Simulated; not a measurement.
**NaFeO2: parallel and opposed starts**

A self-consistent run ends on one state, which hangs on the start. Several orders of NaFeO2 are therefore started and their energies compared.

Calculated with an electronic-structure code; PBE with U = 4.5 eV on Fe d; plane-wave spin-polarised DFT, collinear, default PAW files, self-consistent single point.

The database entry behind the starting cell differs from later determinations by our own check (an axis about 1.0 % short against later determinations), so it need not match the best structure at ambient conditions.

**1. Starting point**

The structure is trigonal, space group R-3m (No. 166). Conventional cell: a = 3.019 Å, b = 3.019 Å, c = 15.934 Å, α = 90.00°, β = 90.00°, γ = 120.00°. Nearest to Na lie 6 O at 2.49 Å. Nearest to Fe lie 6 O at 1.95 Å. O has 3 Fe at 1.95 Å and 3 Na at 2.49 Å nearest. Farther neighbours and most contacts between anions are not listed.

As a file:

```cif
data_structure
_symmetry_space_group_name_H-M 'P 1'
_symmetry_Int_Tables_number 1
_cell_length_a 5.5900
_cell_length_b 5.5900
_cell_length_c 5.5900
_cell_angle_alpha 31.330
_cell_angle_beta 31.330
_cell_angle_gamma 31.330
_cell_volume 41.92
loop_
_atom_site_label
_atom_site_type_symbol
_atom_site_fract_x
_atom_site_fract_y
_atom_site_fract_z
_atom_site_occupancy
Na1 Na 0.00000 0.00000 0.00000 1
Fe2 Fe 0.50000 0.50000 0.50000 1
O3 O 0.77800 0.77800 0.77800 1
O4 O 0.22200 0.22200 0.22200 1
```

**2. Run 1 (ferro +)**

The density is converged from the given moments; the state reached depends on that start.

All moments start parallel, the simplest order.

The input, input.yaml:

```yaml
crystal:
  lattice:
    - [1.5093688722, 0.8714345246, 5.311356463]
    - [-1.5093688722, 0.8714345246, 5.311356463]
    - [0.0, -1.7428690493, 5.311356463]
  atoms:
    - { symbol: Na, position: [0.0, 0.0, 0.0] }
    - { symbol: Fe, position: [0.5, 0.5, 0.5], spin: 4.0 }
    - { symbol: O, position: [0.778, 0.778, 0.778] }
    - { symbol: O, position: [0.222, 0.222, 0.222] }
magnetization:
  spin_polarized: true
kpoints:
  mp_grid: { grid: [10, 10, 10] }
hamiltonian:
  xc: pbe
  hubbard: { sites: [{ species: Fe, l: d, u_eff: 4.5 }] }
scf:
  occupations: { method: fermi_dirac, width: 0.05 }
checkpoint:
  write: ground.run
  compress: false
  write_wavefunctions: false
  write_every: 100000
```

Command:

```
$ dft run input.yaml --threads 2 --pin off --max-ram 5120MiB --backend cpu --events-out ev --progress --plain --runs-dir out
```

Numbers of over 12 decimals in the logs are rounded to 6 here.

The log of the run:

```text
basis.fft_grid_basis auto: the FFT boxes are laid along the combinations [[1, 0, -1], [0, 1, -1], [0, 0, 1]] of the cell's own vectors, 3.019, 3.019 and 5.590 Å long. The dense box has 24×24×40 points. Along the cell's own vectors, as sized, it would have 40×40×40, 2.78 times as many. Of the 12 symmetry operations that the crystal satisfies within crystal.symmetry.tolerance (time reversal apart; of a slab, those that [...]
Na: projections on atomic orbitals take those of the free atom [He] 2s2 2p6 3s1, of charge +0.00 (hamiltonian.pseudopotentials.projection_atoms); the dataset's partial waves leave at most 1.8e-8 of an orbital's norm unspanned inside its sphere
Fe: projections on atomic orbitals take those of the free atom [Ne] 3s2 3p6 3d6 4s2, of charge +0.00 (hamiltonian.pseudopotentials.projection_atoms); the dataset's partial waves leave at most 1.1e-6 of an orbital's norm unspanned inside its sphere
O: projections on atomic orbitals take those of the free atom [He] 2s2 2p4, of charge +0.00 (hamiltonian.pseudopotentials.projection_atoms); the dataset's partial waves leave at most 1.9e-8 of an orbital's norm unspanned inside its sphere
Engine: dft, aarch64-unknown-linux-gnu
Pseudopotentials: kind: paw
Pseudopotential: Na, paw, valence charge 9, recommended cutoff 420 eV (normal), Na.paw
Pseudopotential: Fe, paw, valence charge 16, recommended cutoff 420 eV (normal), Fe.paw
Pseudopotential: O, paw, valence charge 6, recommended cutoff 420 eV (normal), O.paw
Functional definition: PBE
  parameter kappa = 0.804
  parameter beta = 0.066725
  exchange = pbe_x(kappa = kappa, mu = beta*pi^2/3)
  correlation = pbe_c(beta = beta)
Crystal: 4 atoms, lattice volume = 41.917 Å³
Basis set: ecut = 420 eV, 803 PW (Γ), FFT grids on a1−a3, a2−a3, a3
Bands: 25, of which v1, the nominal top of the filled ones, is band 19 counted from 1 (18 counted from 0)
Symmetry: 12 space group operations
Space group: R-3m (ITA 166), of the structure as read, at distance tolerance 3.5e-5 Å
Magnetic group: BNS 166.97 (UNI 1327), of the structure as read, at distance tolerance 3.5e-5 Å
k-points: 116 of 1000
Non-local potential: Na, projectors of the file, l = 0: 3, l = 1: 2, l = 2: 1
Non-local potential: Fe, projectors of the file, l = 0: 3, l = 1: 2, l = 2: 3, l = 3: 1
Non-local potential: O, projectors of the file, l = 0: 2, l = 1: 2, l = 2: 1
PAW form: soft (Blöchl's): semilocal exchange-correlation on the pseudo side does not see the compensation charge
PAW one-centre angular grid: Na, 110 points (default); XC on 64 Gauss nodes
PAW one-centre angular grid: Fe, 590 points (default); XC on 64 Gauss nodes
PAW one-centre angular grid: O, 110 points (default); XC on 64 Gauss nodes
Initial density: superposition of atomic densities (chi_scale 0.1, normalization cell, long waves kept (reshape's long-wave potential 0.18 eV rms))
Starting moments: Σ|m| = 4 μB on 1 of 4 sites
Initial wavefunctions: pseudopotential atomic-orbital guess
Functional: x = pbe(κ = 0.804, μ = 0.219515), c = pbe(β = 0.066725)
SCF iter   1: F=—  HF=-7099.752430 eV  |F-HF|=—  |Δ(HF+E_count)|=         —  Δρ=6.77e-2 (↑6.77e-2 ↓5.35e-2)  dr2=2.10e0  dr2_m=8.23e-1  M=4.909 μB ∫|m|=4.909 μB  β_m=1.00  ethr=3.10e-3  ⟨swp⟩=5.5  Hψ=22209  notcnv=0
preconditioner: auto → Kerker (q_TF=auto, 2.672 Å⁻¹)  [metal: Δε(μ)=0.026 eV  Ē_g=17.426 eV  σ=0.050 eV  W_gap=0.13  n_scr=16 (ndim 8)  ℏωp=29.8 eV  f_vac=0.000  D(μ)=1.41/eV (n_scr^D=10)]
spin=Collinear: Kerker preconditioning applied to the charge; magnetization (m = ρ↑ − ρ↓) channel mixes plain (no charge-response kernel on spin).
SCF iter   2: F=—  HF=-7099.490829 eV  |F-HF|=—  |Δ(HF+E_count)|=   2.62e-1  Δρ=2.73e-2 (↑2.71e-2 ↓2.73e-2)  dr2=1.25e0  dr2_m=5.03e-2  M=5.000 μB ∫|m|=5.000 μB  β_m=1.00  ethr=3.10e-3  ⟨swp⟩=3.0  Hψ=12811  notcnv=0  defer=200
preconditioner: auto → none  [insulator: Δε(μ)=0.827 eV  Ē_g=17.460 eV  σ=0.050 eV  W_gap=1.00  n_scr=16 (ndim 8)  ℏωp=29.8 eV  f_vac=0.000  D(μ)=0.00/eV (n_scr^D=0)  ε∞_Penn≈3.9]
SCF iter   3: F=—  HF=-7099.377867 eV  |F-HF|=—  |Δ(HF+E_count)|=   1.13e-1  Δρ=1.66e-2 (↑1.31e-2 ↓1.66e-2)  dr2=2.50e-1  dr2_m=7.77e-3  M=5.000 μB ∫|m|=5.000 μB  β_m=0.30  ethr=3.10e-3  ⟨swp⟩=2.6  Hψ=10409  notcnv=0  defer=200
SCF iter   4: F=—  HF=-7099.537073 eV  |F-HF|=—  |Δ(HF+E_count)|=   1.59e-1  Δρ=7.33e-3 (↑5.57e-3 ↓7.33e-3)  dr2=3.07e-2  dr2_m=3.35e-3  M=5.000 μB ∫|m|=5.000 μB  β_m=0.30  ethr=6.76e-4  ⟨swp⟩=2.2  Hψ=11733  notcnv=0  defer=192
SCF iter   5: F=—  HF=-7099.629300 eV  |F-HF|=—  |Δ(HF+E_count)|=   9.22e-2  Δρ=3.54e-3 (↑3.54e-3 ↓2.78e-3)  dr2=5.79e-3  dr2_m=1.02e-3  M=5.000 μB ∫|m|=5.000 μB  β_m=1.00  ethr=8.29e-5  ⟨swp⟩=2.0  Hψ=10914  notcnv=0  defer=194
SCF iter   6: F=—  HF=-7099.675950 eV  |F-HF|=—  |Δ(HF+E_count)|=   4.66e-2  Δρ=1.10e-3 (↑1.10e-3 ↓9.50e-4)  dr2=1.03e-3  dr2_m=4.90e-5  M=5.000 μB ∫|m|=5.000 μB  β_m=1.00  ethr=1.56e-5  ⟨swp⟩=2.0  Hψ=11298  notcnv=0  defer=196
SCF iter   7: F=—  HF=-7099.697964 eV  |F-HF|=—  |Δ(HF+E_count)|=   2.20e-2  Δρ=6.56e-4 (↑2.25e-4 ↓6.56e-4)  dr2=1.19e-4  dr2_m=4.69e-5  M=5.000 μB ∫|m|=5.000 μB  β_m=0.30  ethr=2.78e-6  ⟨swp⟩=2.0  Hψ=9960  notcnv=0  defer=196
Mixer restart at iter 7: flushing history
spin-set hold released at iteration 7 (site moments contracting): the magnetisation degrees of freedom join the quasi-Newton model from the next iteration; the mixer history was flushed
SCF iter   8: F=—  HF=-7099.709270 eV  |F-HF|=—  |Δ(HF+E_count)|=   1.13e-2  Δρ=3.58e-4 (↑2.85e-4 ↓3.58e-4)  dr2=4.08e-5  dr2_m=2.48e-5  M=5.000 μB ∫|m|=5.000 μB  β_m=0.65  ethr=3.23e-7  ⟨swp⟩=2.0  Hψ=10459  notcnv=0  defer=196
SCF iter   9: F=—  HF=-7099.721959 eV  |F-HF|=—  |Δ(HF+E_count)|=   1.27e-2  Δρ=2.50e-3 (↑1.19e-3 ↓2.50e-3)  dr2=4.76e-3  dr2_m=1.97e-4  M=5.000 μB ∫|m|=5.001 μB  β_m=0.45  ethr=1.10e-7  ⟨swp⟩=3.0  Hψ=14991  notcnv=0  defer=196
SCF iter  10: F=—  HF=-7099.720948 eV  |F-HF|=—  |Δ(HF+E_count)|=   1.01e-3  Δρ=2.33e-4 (↑1.48e-4 ↓2.33e-4)  dr2=3.82e-6  dr2_m=1.15e-5  M=5.000 μB ∫|m|=5.001 μB  β_m=0.72  ethr=1.10e-7  ⟨swp⟩=3.1  Hψ=12483  notcnv=0  defer=196
SCF iter  11: F=—  HF=-7099.720973 eV  |F-HF|=—  |Δ(HF+E_count)|=   2.49e-5  Δρ=1.38e-4 (↑4.68e-5 ↓1.38e-4)  dr2=4.71e-6  dr2_m=2.50e-6  M=5.000 μB ∫|m|=5.001 μB  β_m=0.86  ethr=1.03e-8  ⟨swp⟩=2.0  Hψ=9022  notcnv=0  defer=196
SCF iter  12: F=—  HF=-7099.720976 eV  |F-HF|=—  |Δ(HF+E_count)|=   3.59e-6  Δρ=4.09e-5 (↑5.96e-6 ↓4.09e-5)  dr2=6.99e-7  dr2_m=1.43e-7  M=5.000 μB ∫|m|=5.001 μB  β_m=0.93  ethr=1.03e-8  ⟨swp⟩=2.0  Hψ=8570  notcnv=0  defer=196
SCF iter  13: F=—  HF=-7099.720976 eV  |F-HF|=—  |Δ(HF+E_count)|=   6.28e-8  Δρ=8.45e-6 (↑8.45e-6 ↓7.18e-6)  dr2=1.02e-7  dr2_m=2.83e-9  M=5.000 μB ∫|m|=5.001 μB  β_m=0.71  ethr=1.89e-9  ⟨swp⟩=2.0  Hψ=7627  notcnv=0  defer=196
SCF iter  14: F=-7099.720976 eV  HF=-7099.720976 eV  |F-HF|=1.71e-9  |Δ(HF+E_count)|=   3.17e-8  Δρ=1.47e-6 (↑1.47e-6 ↓1.33e-6)  dr2=2.12e-9  dr2_m=2.78e-10  M=5.000 μB ∫|m|=5.001 μB  ethr=2.70e-10  ⟨swp⟩=2.0  Hψ=11026  notcnv=0
SCF 1 converged in 14 iterations: F = -7099.720976 eV  dr2 = 2.12e-9
  greatest PAW one-centre occupation: 1.003 electrons in one spin orbital (limit 2), on the Fe atom at site 1 (counted from 0), in its partial waves of l = 1
SCF converged after 14 iterations
Magnetization: 5.0000 μB (21.0000 up, 16.0000 down)
Absolute magnetization: 5.0006 μB (∫|ρ↑−ρ↓|, with the PAW one-centre terms)
Spin contamination: 0.0037 ħ² per cell (⟨S²⟩ above its minimum at these occupations)
Per-site moments (μB) at R_I (Å): [(0.00993257, 1.025844), (3.896756, 0.805692), (0.297859, 0.805692), (0.297859, 0.805692)]
Free energy (F): -7099.720976 eV
Harris-Foulkes:  -7099.720976 eV  (|F-HF|=1.71e-9)
Internal energy: -7099.720976 eV  (E = F + TS)
E sigma→0 (E₀):  -7099.720976 eV
Entropy (-TS):   -0.000000 eV (-0.000 meV/atom)
Fermi energy:    10.774028 eV
--- Per-component energies (eV) ---
  E_band       = -528.379178
  E_kinetic    = 813.721405
  E_local      = -4771.490936  (includes V_loc(G=0)·N_el)
  E_nonlocal   = 437.727728
  E_hartree    = 1899.513417
  E_xc         = -304.278345
  E_vxc        = -390.025189  (∫ρ·V_xc dr)
  E_hubbard    = 1.485736  (on-site DFT+U / exact-exchange correction)
  E_vhub       = -10.100754  (the Hubbard potential's part of the band-sum identity)
  E_paw        = -1945.705298  (= ΣΔE_a)
  E_vpaw       = -407.246643  (= ΣTr[D̂ρ^β])
  E_aug_tail   = 0.006003  (compensation charges beyond the density's cutoff)
  E_ewald      = -3230.700684
  E_smearing   = -0.000000  (= −TS)
  E_closure    = -0.000000  (closes the sum)
  Σ components = -7099.720976   (vs F -7099.720976, Δ=0.00e0)
Occupation matrices written to <dir>
```

The job ended after 17 s (2 threads of Arm Neoverse N1, shared host; peak memory 0.49 GiB; 32 s of CPU time).

Site moment by atom:

| atom | site moment (μB) |
| --- | --- |
| Na1 | 0.01 |
| Fe2 | 3.90 |
| O3 | 0.30 |
| O4 | 0.30 |

The run ends ferromagnetic, with moments up to 3.90 μB.

**3. Start 2: antiferro q=(0,1/2,1/2) +−**

Wavevectors q are in fractions of the reciprocal vectors of the first cell as typed.

Opposed moments come next; the k mesh has the same density, so that energies compare.

The shells start from the occupation matrices of the lowest run so far, in the hope that the orders share one orbital state.

This order needs a doubled cell of 8 atoms.

The input, input.yaml:

```yaml
crystal:
  lattice:
    - [1.5093688722, 0.8714345246, 5.311356463]
    - [-3.0187377444, 1.7428690492, 10.622712926]
    - [-1.5093688722, -0.8714345247, 10.622712926]
  atoms:
    - { symbol: Na, position: [0.0, 0.0, 0.0] }
    - { symbol: Na, position: [0.0, 0.5, 0.0] }
    - { symbol: Fe, position: [0.5, 0.0, 0.5], spin: 4.0 }
    - { symbol: Fe, position: [0.5, 0.5, 0.5], spin: -4.0 }
    - { symbol: O, position: [0.778, 0.0, 0.778] }
    - { symbol: O, position: [0.778, 0.5, 0.778] }
    - { symbol: O, position: [0.222, 0.0, 0.222] }
    - { symbol: O, position: [0.222, 0.5, 0.222] }
magnetization:
  spin_polarized: true
kpoints:
  mp_grid: { grid: [10, 5, 10] }
hamiltonian:
  xc: pbe
  hubbard:
    occupation_matrices:
      a1_more:
        matrix:
          - [0.9961, 0.0, 0.0, 0.0, 0.0]
          - [0.0, 0.9961, 0.0, 0.0, 0.0022]
          - [0.0, 0.0, 0.9961, 0.0022, 0.0]
          - [0.0, 0.0, 0.0022, 0.9956, 0.0]
          - [0.0, 0.0022, 0.0, 0.0, 0.9956]
      a1_less:
        matrix:
          - [0.0844, 0.0, 0.0, 0.0, 0.0]
          - [0.0, 0.1994, 0.0, 0.0, -0.104]
          - [0.0, 0.0, 0.1994, -0.104, 0.0]
          - [0.0, 0.0, -0.104, 0.1735, 0.0]
          - [0.0, -0.104, 0.0, 0.0, 0.1735]
    sites:
      - { site: 2, l: d, u_eff: 4.5, starting_ns: [{ spin: up, occupation_matrix: a1_more }, { spin: down, occupation_matrix: a1_less }] }
      - { site: 3, l: d, u_eff: 4.5, starting_ns: [{ spin: up, occupation_matrix: a1_less }, { spin: down, occupation_matrix: a1_more }] }
scf:
  occupations: { method: fermi_dirac, width: 0.05 }
  lower_state_search: "off"
checkpoint:
  write: ground.run
  compress: false
  write_wavefunctions: false
  write_every: 100000
```

The log of the run:

```text
[...]
Crystal: 8 atoms, lattice volume = 83.833 Å³
Basis set: ecut = 420 eV, 1631 PW (Γ), FFT grids on a1, a2−a3, −2a1+a3
Bands: 50, of which v1, the nominal top of the filled ones, is band 37 counted from 1 (36 counted from 0)
Symmetry: 4 space group operations
[...]
k-points: 156 of 500
[...]
Starting moments: Σ|m| = 8 μB on 2 of 8 sites
Starting magnetic order: antiferromagnet; a translation exchanges its spin sublattices: spin-degenerate at every k-point
[...]
SCF iter   1: F=—  HF=-14200.142639 eV  |F-HF|=—  |Δ(HF+E_count)|=         —  Δρ=5.56e-2 (↑5.56e-2 ↓5.56e-2)  dr2=4.52e0  dr2_m=9.97e-1  M=0.000 μB ∫|m|=8.541 μB  β_m=1.00  ethr=3.10e-3  ⟨swp⟩=6.0  Hψ=27119  notcnv=0  defer=39
[...]
spin=Collinear: Resta preconditioning applied to the charge; magnetization (m = ρ↑ − ρ↓) channel mixes plain (no charge-response kernel on spin).
SCF iter   2: F=—  HF=-14199.328945 eV  |F-HF|=—  |Δ(HF+E_count)|=   8.14e-1  Δρ=2.72e-2 (↑2.72e-2 ↓2.72e-2)  dr2=2.04e0  dr2_m=1.51e-1  M=0.000 μB ∫|m|=8.942 μB  β_m=1.00  ethr=3.10e-3  ⟨swp⟩=2.5  Hψ=14646  notcnv=0  defer=703
[...]
SCF iter  13: F=-14199.645413 eV  HF=-14199.645413 eV  |F-HF|=3.93e-9  |Δ(HF+E_count)|=   5.49e-9  Δρ=6.76e-6 (↑6.76e-6 ↓6.76e-6)  dr2=9.07e-8  dr2_m=1.42e-8  M=0.000 μB ∫|m|=8.920 μB  ethr=1.35e-10  ⟨swp⟩=3.0  Hψ=15777  notcnv=0
SCF 1 converged in 13 iterations: F = -14199.645413 eV  dr2 = 9.07e-8
[...]
SCF converged after 13 iterations
Magnetization: 0.0000 μB (37.0000 up, 37.0000 down)
Absolute magnetization: 8.9275 μB (∫|ρ↑−ρ↓|, with the PAW one-centre terms)
[...]
Per-site moments (μB) at R_I (Å): [(0.00996473, 1.025844), (-0.00996473, 1.025844), (3.839017, 0.805692), (-3.839017, 0.805692), (-0.084640, 0.805692), (0.084640, 0.805692), (-0.084640, 0.805692), (0.084640, 0.805692)]
Free energy (F): -14199.645413 eV
[...]
Internal energy: -14199.645412 eV  (E = F + TS)
E sigma→0 (E₀):  -14199.645413 eV
Entropy (-TS):   -0.000000 eV (-0.000 meV/atom)
Fermi energy:    10.826343 eV
[...]
--- Specified on-site occupations, and those of the state reported ---
  electrons in the specified blocks: 11.6194 specified, 11.6824 found
  site 3 (l=d) ↑: largest change of an orbital's occupation 0.0279; electrons 0.8302 specified, 0.8728 found; spectral distance 0.0354
  site 2 (l=d) ↓: largest change of an orbital's occupation 0.0279; electrons 0.8302 specified, 0.8728 found; spectral distance 0.0354
[...]
Occupation matrices written to <dir>
```

It took 44 s on 2 threads; peak memory 1.1 GiB; 87 s of CPU time.

Site moment by atom:

| atom | site moment (μB) |
| --- | --- |
| Na1 | 0.01 |
| Na2 | -0.01 |
| Fe3 | 3.84 |
| Fe4 | -3.84 |
| O5 | -0.08 |
| O6 | 0.08 |
| O7 | -0.08 |
| O8 | 0.08 |

The run ends antiferromagnetic, with moments up to 3.84 μB, 25.4 meV an atom below the first run in free energy.

**4. Run 3 (antiferro q=(0,0,1/2) +−)**

The density is converged from the given moments; the state reached depends on that start.

To compare like with like, the orbital state of the lowest run so far is carried over.

This order needs a doubled cell of 8 atoms.

This run holds the same structure in another cell (b 11.180 → 5.590 Å, c 10.765 → 11.180 Å, α 15.7 → 31.3°, β 27.5 → 31.3°).

The input, input.yaml:

```yaml
crystal:
  lattice:
    - [1.5093688722, 0.8714345246, 5.311356463]
    - [-1.5093688722, 0.8714345246, 5.311356463]
    - [0.0, -3.4857380986, 10.622712926]
  atoms:
    - { symbol: Na, position: [0.0, 0.0, 0.0] }
    - { symbol: Na, position: [0.0, 0.0, 0.5] }
    - { symbol: Fe, position: [0.5, 0.5, 0.25], spin: 4.0 }
    - { symbol: Fe, position: [0.5, 0.5, 0.75], spin: -4.0 }
    - { symbol: O, position: [0.778, 0.778, 0.389] }
    - { symbol: O, position: [0.778, 0.778, 0.889] }
    - { symbol: O, position: [0.222, 0.222, 0.111] }
    - { symbol: O, position: [0.222, 0.222, 0.611] }
magnetization:
  spin_polarized: true
kpoints:
  mp_grid: { grid: [10, 10, 5] }
hamiltonian:
  xc: pbe
  hubbard:
    occupation_matrices:
      a1_more:
        matrix:
          - [0.9954, 0.0001, 0.0001, 0.0001, 0.0002]
          - [0.0001, 0.9931, 0.001, -0.0005, 0.004]
          - [0.0001, 0.001, 0.9919, 0.0046, -0.0005]
          - [0.0001, -0.0005, 0.0046, 0.9938, 0.0003]
          - [0.0002, 0.004, -0.0005, 0.0003, 0.9941]
      a1_less:
        matrix:
          - [0.1038, -0.0046, -0.0027, -0.0041, -0.0071]
          - [-0.0046, 0.203, -0.0101, -0.0028, -0.0973]
          - [-0.0027, -0.0101, 0.2147, -0.0941, -0.0028]
          - [-0.0041, -0.0028, -0.0941, 0.1787, -0.0052]
          - [-0.0071, -0.0973, -0.0028, -0.0052, 0.1726]
    sites:
      - { site: 2, l: d, u_eff: 4.5, starting_ns: [{ spin: up, occupation_matrix: a1_more }, { spin: down, occupation_matrix: a1_less }] }
      - { site: 3, l: d, u_eff: 4.5, starting_ns: [{ spin: up, occupation_matrix: a1_less }, { spin: down, occupation_matrix: a1_more }] }
scf:
  occupations: { method: fermi_dirac, width: 0.05 }
  lower_state_search: "off"
checkpoint:
  write: ground.run
  compress: false
  write_wavefunctions: false
  write_every: 100000
```

The log of the run:

```text
Warning: crystal.symmetry: narrowed to the stabiliser of the occupation matrices — unitary ops 4 → 2, anti-unitary 4 → 2; lowered by the specified shells (site 2, l: d), (site 3, l: d); largest admitted image defect 4.4e-16, smallest excluded 2.0e-2 — at a splitting's scale: the group the occupation matrices' own texture admits
[...]
Crystal: 8 atoms, lattice volume = 83.833 Å³
[...]
Free energy (F): -14199.647028 eV
[...]
Internal energy: -14199.647028 eV  (E = F + TS)
E sigma→0 (E₀):  -14199.647028 eV
Entropy (-TS):   -0.000000 eV (-0.000 meV/atom)
Fermi energy:    10.828298 eV
[...]
--- Specified on-site occupations, and those of the state reported ---
  electrons in the specified blocks: 11.6822 specified, 11.6825 found
[...]
Occupation matrices written to <dir>
[key lines of the parts left out:]
SCF converged after 16 iterations
Magnetization: 0.0000 μB (37.0000 up, 37.0000 down)
```

Wall time 89 s (2 threads); peak memory 1.6 GiB.

Site moment by atom:

| atom | site moment (μB) |
| --- | --- |
| Na1 | 0.00 |
| Na2 | 0.00 |
| Fe3 | 3.84 |
| Fe4 | -3.84 |
| O5 | 0.08 |
| O6 | -0.08 |
| O7 | 0.08 |
| O8 | -0.08 |

The run ends antiferromagnetic, with moments up to 3.84 μB, 25.6 meV an atom below the first run in free energy.

(Continued in part 2 of 2.)

[Logs and program files are shortened in this print: banners, set-up blocks, solver, clock and traceback lines can be left out without a mark of their own.]

[Logs are printed without paths, hosts, clocks, repeated set-up lines and the standing remarks that a program may print on its own settings, such as how far it seeks lower states.]

[Hosts, paths, dates, database ids (printed as entryN), source tags and the programs' standing remarks are cut or masked in the printed files.]

[Where a cell is said to come from a database of computed structures, the database is the Materials Project.]
